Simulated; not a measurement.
# V_O (site 1) in La2O3 (P-3m1), charge 0, part 2 of 2

How does the lattice of La2O3 (P-3m1) respond to V_O (site 1) at charge 0, and which states lie at the filling edge? The model is a cell of 30 host atoms with 1 O taken out.

Plane-wave PAW DFT, PBEsol; relaxation and single points of a defect supercell.

So far: The starting structure; Relaxation, PBEsol.

**3. Single point**

Level of this step: plane-wave PAW DFT, PBEsol; single point of a neutral defect supercell on the structure relaxed with PBEsol; PAW set soft_1.

Defect states can disperse in a cell of this size, so the energy is taken again at a 2×2×2 shifted mesh, on the relaxed structure. This run also reports how far each state near the gap is spread, and the spin density at the nuclei.

The sampling is now a 2×2×2 shifted mesh.

File q0_M2.point/input.yaml:

```yaml
crystal:
  checkpoint: "../q0_M2.relax.run"
  host: checkpoint
basis:
  ecutwfc: 420
  xc_grid: 2
hamiltonian:
  xc: pbesol
  pseudopotentials: { kind: paw, paw: { folder: soft_1 }, xc_functional: pbe }
kpoints:
  mp_grid: { grid: [2, 2, 2], shift: [0.5, 0.5, 0.5] }
magnetization:
  spin_polarized: true
  initial_magnetization: 2
  spin_locking: { lock_magnetization: hard }
scf:
  occupations: { method: fermi_dirac, width: 0.01 }
  max_iter: 80
output:
  forces: true
  eigenvalues: true
  charged_corrections:
    epsilon: [4.91, 4.91, 4.84]
    static_epsilon: [26.3, 26.3, 27.07]
    defect_position: [0.5, 0.5, 0.5]
  eigenstates: { localisation: true }
  populations: true
  efg: {}
  band_densities: [{ bands: [v1, v1] }, { bands: [c1, c1] }]
  write_density: true
  write_potential: true
  volumetric_format: npy
checkpoint:
  read: "../q0_M2.relax.run"
  write: "../q0_M2.point.run"
  compress: false
  write_wavefunctions: false
  write_every: 100000
```

The run is started by

```bash
$ dft run input.yaml --threads 4 --pin off --max-ram 7536MiB --backend cpu --events-out ev --progress --plain --runs-dir out
```

Numbers of over 12 decimals in the logs are rounded to 6 here.

Log:

```text
[...]
crystal.checkpoint: the structure is that of <dir>, a `relax` run, at its step 9: its result, under pbesol at a charge of 0 e; 29 atoms read, 0 with a starting moment; crystal.structure_sha256 for this input is
La: projections on atomic orbitals take those of the free atom [Kr 4d10] 4f0 5s2 5p6 5d1 6s2, of charge +0.00 (hamiltonian.pseudopotentials.projection_atoms); the dataset's partial waves leave at most 1.9e-5 of an orbital's norm unspanned inside its sphere
La: output.efg is read without spin–orbit coupling, which moves field gradients at and beside such atoms by some per cent and up to a factor of two; PAW files take it under magnetization.noncollinear and magnetization.spin_orbit
[...]
Crystal: 29 atoms, lattice volume = 478.963 Å³
Basis set: ecut = 420 eV, 9291 PW (Γ), exchange–correlation on 100×100×160 points (8 copies of the dense FFT grid, shifted against one another)
Bands: 147, of which v1, the nominal top of the filled ones, is band 117 counted from 1 (116 counted from 0)
Symmetry: 1 space group operations
[...]
k-points: 4 of 8 (time reversal used)
[...]
Stability of the state it starts from, as read at its close in the collinear treatment: not read negative (Ritz values of 1 − χ₀K, real part plus size of imaginary part, from 1.1 to 1.5, by its mixing steps under no symmetry); [...]
Starting moments: Σ|m| = 2 μB on 29 of 29 sites; this step starts from the density that it was given
[...]
iter 1 solved again at ethr=7.70e-6 eV; its pass at ethr=3.10e-3 eV (dr2=1.80e-2 eV) is discarded
[...]
SCF iter  10: F=-83525.596542 eV  HF=-83525.596542 eV  |F-HF|=2.91e-11  |Δ(HF+E_count)|=   5.70e-9  Δρ=2.33e-7 (↑2.33e-7 ↓2.27e-7)  dr2=1.24e-9  dr2_m=2.99e-11  M=2.000 μB ∫|m|=2.036 μB  ethr=3.65e-12  ⟨swp⟩=8.0  Hψ=6069  notcnv=0
SCF 1 converged in 10 iterations: F = -83525.596542 eV  dr2 = 1.24e-9
[...]
SCF converged after 10 iterations
[...]
Magnetization: 2.0000 μB (118.0000 up, 116.0000 down)
Absolute magnetization: 2.0358 μB (∫|ρ↑−ρ↓|, with the PAW one-centre terms)
[...]
Per-site moments (μB) at R_I (Å): [(0.00408001, 0.963563), (0.00803004, 0.959267), (0.00304719, 0.965257), [... 26 left out ...]
Free energy (F): -83525.596542 eV
[...]
Internal energy: -83525.596542 eV  (E = F + TS)
E sigma→0 (E₀):  -83525.596542 eV
Entropy (-TS):   -0.000000 eV (-0.000 meV/atom)
Fermi energy:    13.206918 (↑ 13.451479, ↓ 11.348263) eV
[...]
--- Forces (eV/Å), atoms counted from 1 ---
  atom   1  La     0.00771006     0.01270731    -0.06162671
  atom   2  La     0.02097798    -0.04168123    -0.03953612
  [... 1 atom left out ...]
  atom   4  La     0.03103747     0.09345170     0.02135981
  [... 1 atom left out ...]
  atom   6  O     -0.02445438    -0.11849256    -0.01965825
  [... 4 atoms left out ...]
  atom  11  La    -0.00239032    -0.09930329    -0.01579495
  atom  12  La     0.01954285    -0.01533160     0.02719596
  atom  13  La    -0.12828263     0.00565728    -0.10240363
  atom  14  La     0.05914772    -0.03165867    -0.10042039
  atom  15  O      0.01139342     0.05174842     0.05003977
  atom  16  O      0.03186491     0.02090715     0.15976173
  [... 1 atom left out ...]
  atom  18  O     -0.00741043     0.07690304    -0.12130648
  [... 1 atom left out ...]
  atom  20  La     0.06362552    -0.05064584    -0.02819052
  [... 9 atoms left out ...]
  max |Σ_I F_I| component: 6.50e-6 eV/Å
--- PAW observables at the nuclei: V_zz in 10²¹ V/m², potentials from the cell's mean, atoms counted from 1 ---
  [... 6 lines on atoms farther from the defect left out ...]
  atom   4  La V_zz =   +16.806182   η = 0.1707   by run symmetry: allowed
            electrostatic potential = -9879.556740 V   contact ρ = 2430040.727957 e/Å³   contact ρ_s (e/Å³): all electrons +1.572635, valence +1.627204
  [... 2 lines on atoms farther from the defect left out ...]
  atom   6  O  V_zz =    +1.329243   η = 0.3748   by run symmetry: allowed
[...]
atom  11  La V_zz =   +16.363776   η = 0.2255   by run symmetry: allowed
[...]
atom  12  La V_zz =   +16.692092   η = 0.2514   by run symmetry: allowed
[...]
atom  13  La V_zz =   +16.240581   η = 0.2346   by run symmetry: allowed
[...]
atom  14  La V_zz =   +18.704250   η = 0.3109   by run symmetry: allowed
[...]
atom  15  O  V_zz =    +1.737387   η = 0.8354   by run symmetry: allowed
[...]
atom  16  O  V_zz =    -1.556080   η = 0.9932   by run symmetry: allowed
[...]
atom  18  O  V_zz =    +1.893795   η = 0.5389   by run symmetry: allowed
[...]
atom  20  La V_zz =   +13.791851   η = 0.3448   by run symmetry: allowed
[...]
--- Band table (eV; the first three rows and the last of 8) ---
[...]
[... further k-points left out ...]
--- Löwdin populations: 29 sites ---
  site symbol       q [e]    m [muB]
     0     La     10.2171     0.0157
     1     La     10.2252     0.0217
  [... 1 atom left out ...]
     3     La     10.2996     0.1662
  [... 1 atom left out ...]
     5      O      6.4682     0.0024
  [... 4 atoms left out ...]
    10     La     10.2917     0.2552
    11     La     10.2984     0.2812
    12     La     10.3185     0.3109
    13     La     10.3349     0.3095
    14      O      6.4275     0.0114
    15      O      6.4463     0.0097
  [... 1 atom left out ...]
    17      O      6.4311     0.0197
  [... 1 atom left out ...]
    19     La     10.2896     0.2492
  [... 9 atoms left out ...]
  spilling = 0.002359 (of n_electrons = 234.000000)
--- Band densities, each state counted as filled ---
  window                                       electrons  max residual (eV)  cut levels
  bands: [v1, v1]                    1.000000 + 1.000000             2.3e-4           0
  bands: [c1, c1]                    1.000000 + 1.000000             1.2e-4           0
```

Run time: 72 s. Hardware: 4 threads of Arm Neoverse V1, shared host; peak memory 1.9 GiB; 4.5 min of CPU time.

Reading the cycles: dr2 is the Hartree energy of the density residual (eV), the measure of convergence; HF is the Harris–Foulkes estimate of the energy, which meets the free energy F at convergence.

Under PBEsol at a 2×2×2 shifted mesh the largest force component on this structure is 0.16 eV/Å, so it isn't at rest in these settings.

States next to the filling edge at the first k-point, on the run's own zero (eigenstates.tsv). The participation number counts the atoms that a state is spread over, of 29; bands count from 0.

```tsv
spin	band	energy (eV)	occupation	participation	largest share on	share
down	110	9.336	1.00	11.9	O9	0.21
down	111	9.360	1.00	13.0	O28	0.16
down	112	9.392	1.00	14.8	O9	0.14
down	113	9.478	1.00	12.3	O9	0.16
down	114	9.527	1.00	19.2	O6	0.09
down	115	9.604	1.00	17.2	O9	0.13
down	116	13.092	0.00	12.3	La12	0.12
down	117	13.490	0.00	25.5	La14	0.06
down	118	13.751	0.00	24.8	La11	0.07
down	119	13.857	0.00	24.2	La12	0.06
down	120	13.946	0.00	23.8	La11	0.07
up	112	9.379	1.00	14.8	O9	0.14
up	113	9.469	1.00	12.6	O9	0.15
up	114	9.514	1.00	19.1	O6	0.09
up	115	9.588	1.00	16.7	O9	0.13
up	116	11.942	1.00	11.5	La12	0.13
up	117	13.000	1.00	15.6	La14	0.10
up	118	13.598	0.00	23.5	La11	0.07
up	119	13.761	0.00	23.8	La12	0.06
up	120	13.818	0.00	19.0	La12	0.10
up	121	13.927	0.00	20.6	La4	0.10
up	122	13.953	0.00	18.4	La11	0.10
```

Under PBEsol at the first k-point of a 2×2×2 shifted mesh, the highest filled state is spin up, spread over 16 of 29 atoms, and the lowest empty one, 0.09 eV above it, is spin down, spread over 12 of 29 atoms.

Löwdin populations of the atoms near the centre, and their excess over far atoms of the same element, which can also hold differences between inequivalent host sites (the log counts sites from 0):

```tsv
atom	distance from the centre (Å)	electrons	excess
La20	2.74	10.290	0.064
La12	2.77	10.298	0.073
La4	2.78	10.300	0.074
La11	2.81	10.292	0.067
La13	2.85	10.318	0.093
La14	2.90	10.335	0.110
O16	2.94	6.446	-0.027
O15	2.95	6.427	-0.045
```

The largest moments in the atoms' spheres: La14 0.06, La13 0.06, La12 0.06, La20 0.05, La11 0.05, La22 0.03 μB.

Contact couplings A = (2/3) μ0 ge μB gN μN ρs / (2S h), for each element's most abundant magnetic isotope:

```tsv
atom	isotope	distance from the centre (Å)	contact spin density (e/Å³)	A (MHz)
La12	139La	2.77	2.20	103.5
La11	139La	2.81	2.06	97.0
La20	139La	2.74	1.80	84.8
La4	139La	2.78	1.57	74.1
La13	139La	2.85	1.48	70.0
La14	139La	2.90	1.47	69.5
La2	139La	4.77	0.355	16.7
La21	139La	4.78	0.166	7.8
La23	139La	6.13	0.157	7.4
O18	17O	3.01	0.0991	-4.5
```

Spin density in the ac plane at fractional y = 0.500, through the centre, with atoms of La and O within 0.45 Å of it.

Ten even steps from '0' (-0.004 e/Å³) to '9' (0.059 e/Å³), each cell a mean:
```
00000000000000111000
00000000000000010000
00000000000000000000
00000000000000000000
00122100000000000000
01123210000000000000
00113541000111111100
00013311111122222210
00112223444333353221
00112345676553122110
00112357898764202210
00112357999864211110
00122246899874210000
00024125788864210000
01113312456653100000
01222331123321011100
00111110011101221000
00000000000001221110
00000000000000012210
00000000000000011110
00000000000000000000
00000000000000000000
00000000000000000000
00000000000000000000
```
Columns run along a (7.2 Å), rows up along c (11.7 Å). Atoms in or near the plane, at fractional coordinates: La at (0.21, 0.04), La at (0.79, 0.28), O at (0.50, 0.16), La at (0.19, 0.37), La at (0.82, 0.63), La at (0.22, 0.71), La at (0.79, 0.96), O at (0.51, 0.84).

Valence density in the ac plane at fractional y = 0.500, through the centre, with atoms of La and O within 0.45 Å of it. It is the smooth field of the valence electrons, not physical close to the nuclei.

Values in e/Å³, 13 rows by 16 columns, each cell a mean:
```
0.2 0.3 0.3 0.6 0.7 0.6 0.3 0.2 0.2 0.2 0.9 1.6 1.8 1.6 0.9 0.3
0.2 0.3 0.3 0.1 0.1 0.2 0.7 2.7 3.3 1.1 0.3 0.6 0.9 0.9 0.5 0.2
0.2 0.3 0.7 0.9 0.7 0.4 0.5 2.2 4.1 1.9 0.4 0.1 0.1 0.2 0.3 0.3
0.2 0.5 1.3 1.8 1.7 1.4 0.5 0.2 0.2 0.2 0.3 0.5 0.6 0.4 0.3 0.3
0.2 0.2 0.4 0.9 1.1 0.9 0.4 0.1 0.1 0.1 0.6 1.4 1.7 1.6 1.0 0.3
0.2 0.3 0.2 0.1 0.1 0.1 0.1 0.1 0.1 0.1 0.2 0.6 1.1 1.3 0.9 0.3
0.1 0.2 0.3 0.3 0.2 0.1 0.1 0.1 0.1 0.1 0.0 0.1 0.1 0.3 0.3 0.2
0.3 0.6 1.4 1.6 1.3 0.7 0.2 0.1 0.1 0.1 0.1 0.1 0.2 0.3 0.5 0.5
0.2 0.4 1.1 1.6 1.6 1.1 0.3 0.1 0.1 0.2 0.8 1.3 1.3 0.9 0.4 0.2
0.3 0.3 0.3 0.3 0.3 0.3 0.3 0.4 0.3 0.3 0.8 1.5 1.8 1.6 0.9 0.3
0.2 0.3 0.2 0.2 0.1 0.2 1.0 4.1 5.0 1.6 0.4 0.4 0.6 0.6 0.4 0.2
0.2 0.4 0.9 1.3 1.1 0.6 0.4 1.1 2.1 1.1 0.3 0.1 0.1 0.2 0.3 0.3
0.2 0.4 1.2 1.7 1.7 1.4 0.5 0.1 0.1 0.2 0.6 1.0 1.0 0.7 0.3 0.2
```
Columns run along a (7.2 Å), rows up along c (11.7 Å). Atoms in or near the plane, at fractional coordinates: La at (0.21, 0.04), La at (0.79, 0.28), O at (0.50, 0.16), La at (0.19, 0.37), La at (0.82, 0.63), La at (0.22, 0.71), La at (0.79, 0.96), O at (0.51, 0.84).

Electrostatic potential energy in the ac plane at fractional y = 0.500, through the centre, with atoms of La and O within 0.45 Å of it. With pseudopotentials it is smooth inside the atoms' cores, unlike the true potential.

Ten even steps from '0' (-28 eV) to '9' (14 eV), each cell a mean:
```
99864235899861131169
99998788999973021058
99999999845897522378
99988999600289887889
98754579831279999999
97400026998899999999
97303303799997667899
98620103789985101479
99975346899974011048
99999888999986200037
99999999999998743368
99999999999999988889
98766789999999999999
97300158999999999999
96202015899988788999
98401004899874124799
99853246899851020279
99998788999962031058
99999999856886310268
99999999500389866789
99766789820289999999
98410147997899999999
97302204799987667899
98610103789862002689
```
Columns run along a (7.2 Å; values clipped at the 3rd and 97th percentile), rows up along c (11.7 Å). Atoms in or near the plane, at fractional coordinates: La at (0.21, 0.04), La at (0.79, 0.28), O at (0.50, 0.16), La at (0.19, 0.37), La at (0.82, 0.63), La at (0.22, 0.71), La at (0.79, 0.96), O at (0.51, 0.84).

From the caveats of place-levels on the PBEsol run of this state at a 2×2×2 shifted mesh, each cut to its opening words:

- charge 0 (2 μB): its sublattices stand up to 0.0420 Å off the host's, which by the two runs' forces adds about -0.02 eV to its energy against the host's, and moves the band [...]
- charge 0 (2 μB): its moments are held at its close (magnetization.spin_locking), by a field of 0.115 eV a Bohr magneton, and its energy and levels are of the state that this [...]

**4. Outcome**

```yaml
charge: 0
total_moment: 2.00 μB, locked in the input
energy_over_the_lowest_state_of_this_charge_uncorrected: 0.55 eV
energy_gained_in_the_first_finished_relaxation_of_this_state_as_set_up: 1.01 eV, from the randomly displaced start
largest_displacement_from_the_ideal_sites: 0.22 Å
atoms_nearest_to_the_centre: La 2.74, La 2.77, La 2.78, La 2.81, La 2.85, La 2.90, O 2.94, O 2.95 Å
highest_filled_state_at_the_first_k_point: spin up, spread over 16 of 29 atoms
lowest_empty_state_at_the_first_k_point: 0.09 eV above it, spin down, spread over 12 of 29 atoms
```

What this shows: At charge 0 the cell relaxes by 1.01 eV from its start (a figure that depends in part on that start) in its first finished relaxation; after the last one (PBEsol) atoms stand up to 0.22 Å from the ideal sites; at the first k-point the highest filled state is spread over 16 of 29 atoms and the lowest empty one lies 0.09 eV above it. place-levels (PBEsol) holds charge 0 at 0 μB (lowest) and 2 μB (0.55 eV over the lowest), and puts (+1/0) at 3.04 eV and (0/−1) at 3.76 eV above the valence top, with a gap of 3.78 eV. Another run of this charge, with another spin or start, lies 0.55 eV lower under PBEsol at a 2×2×2 shifted mesh, so this is not the ground state. The energy fell by 1.008 eV from the randomly displaced start; against the sites as typed, La14 ends farthest off, by 0.22 Å, once the mean shift is taken out. Keep in mind: the images are only 6.8 Å apart; PBEsol makes the gap too small and tends to spread out bound carriers; spin–orbit coupling, which can matter with heavy atoms, is left out; force components of up to 0.16 eV/Å remain in a run at the final settings.

[Logs are printed without paths, hosts, clocks, repeated set-up lines and the standing remarks that a program may print on its own settings, such as how far it seeks lower states.]

[Hosts, paths, dates, database ids (printed as entryN), source tags and the programs' standing remarks are cut or masked in the printed files.]

[A defect's name tells the site on which it was built; relaxed atoms can leave that site.]

[For some hosts the program warned that the k-mesh of the response run may be too coarse for force constants and the static dielectric constant; such warnings are not shown here.]
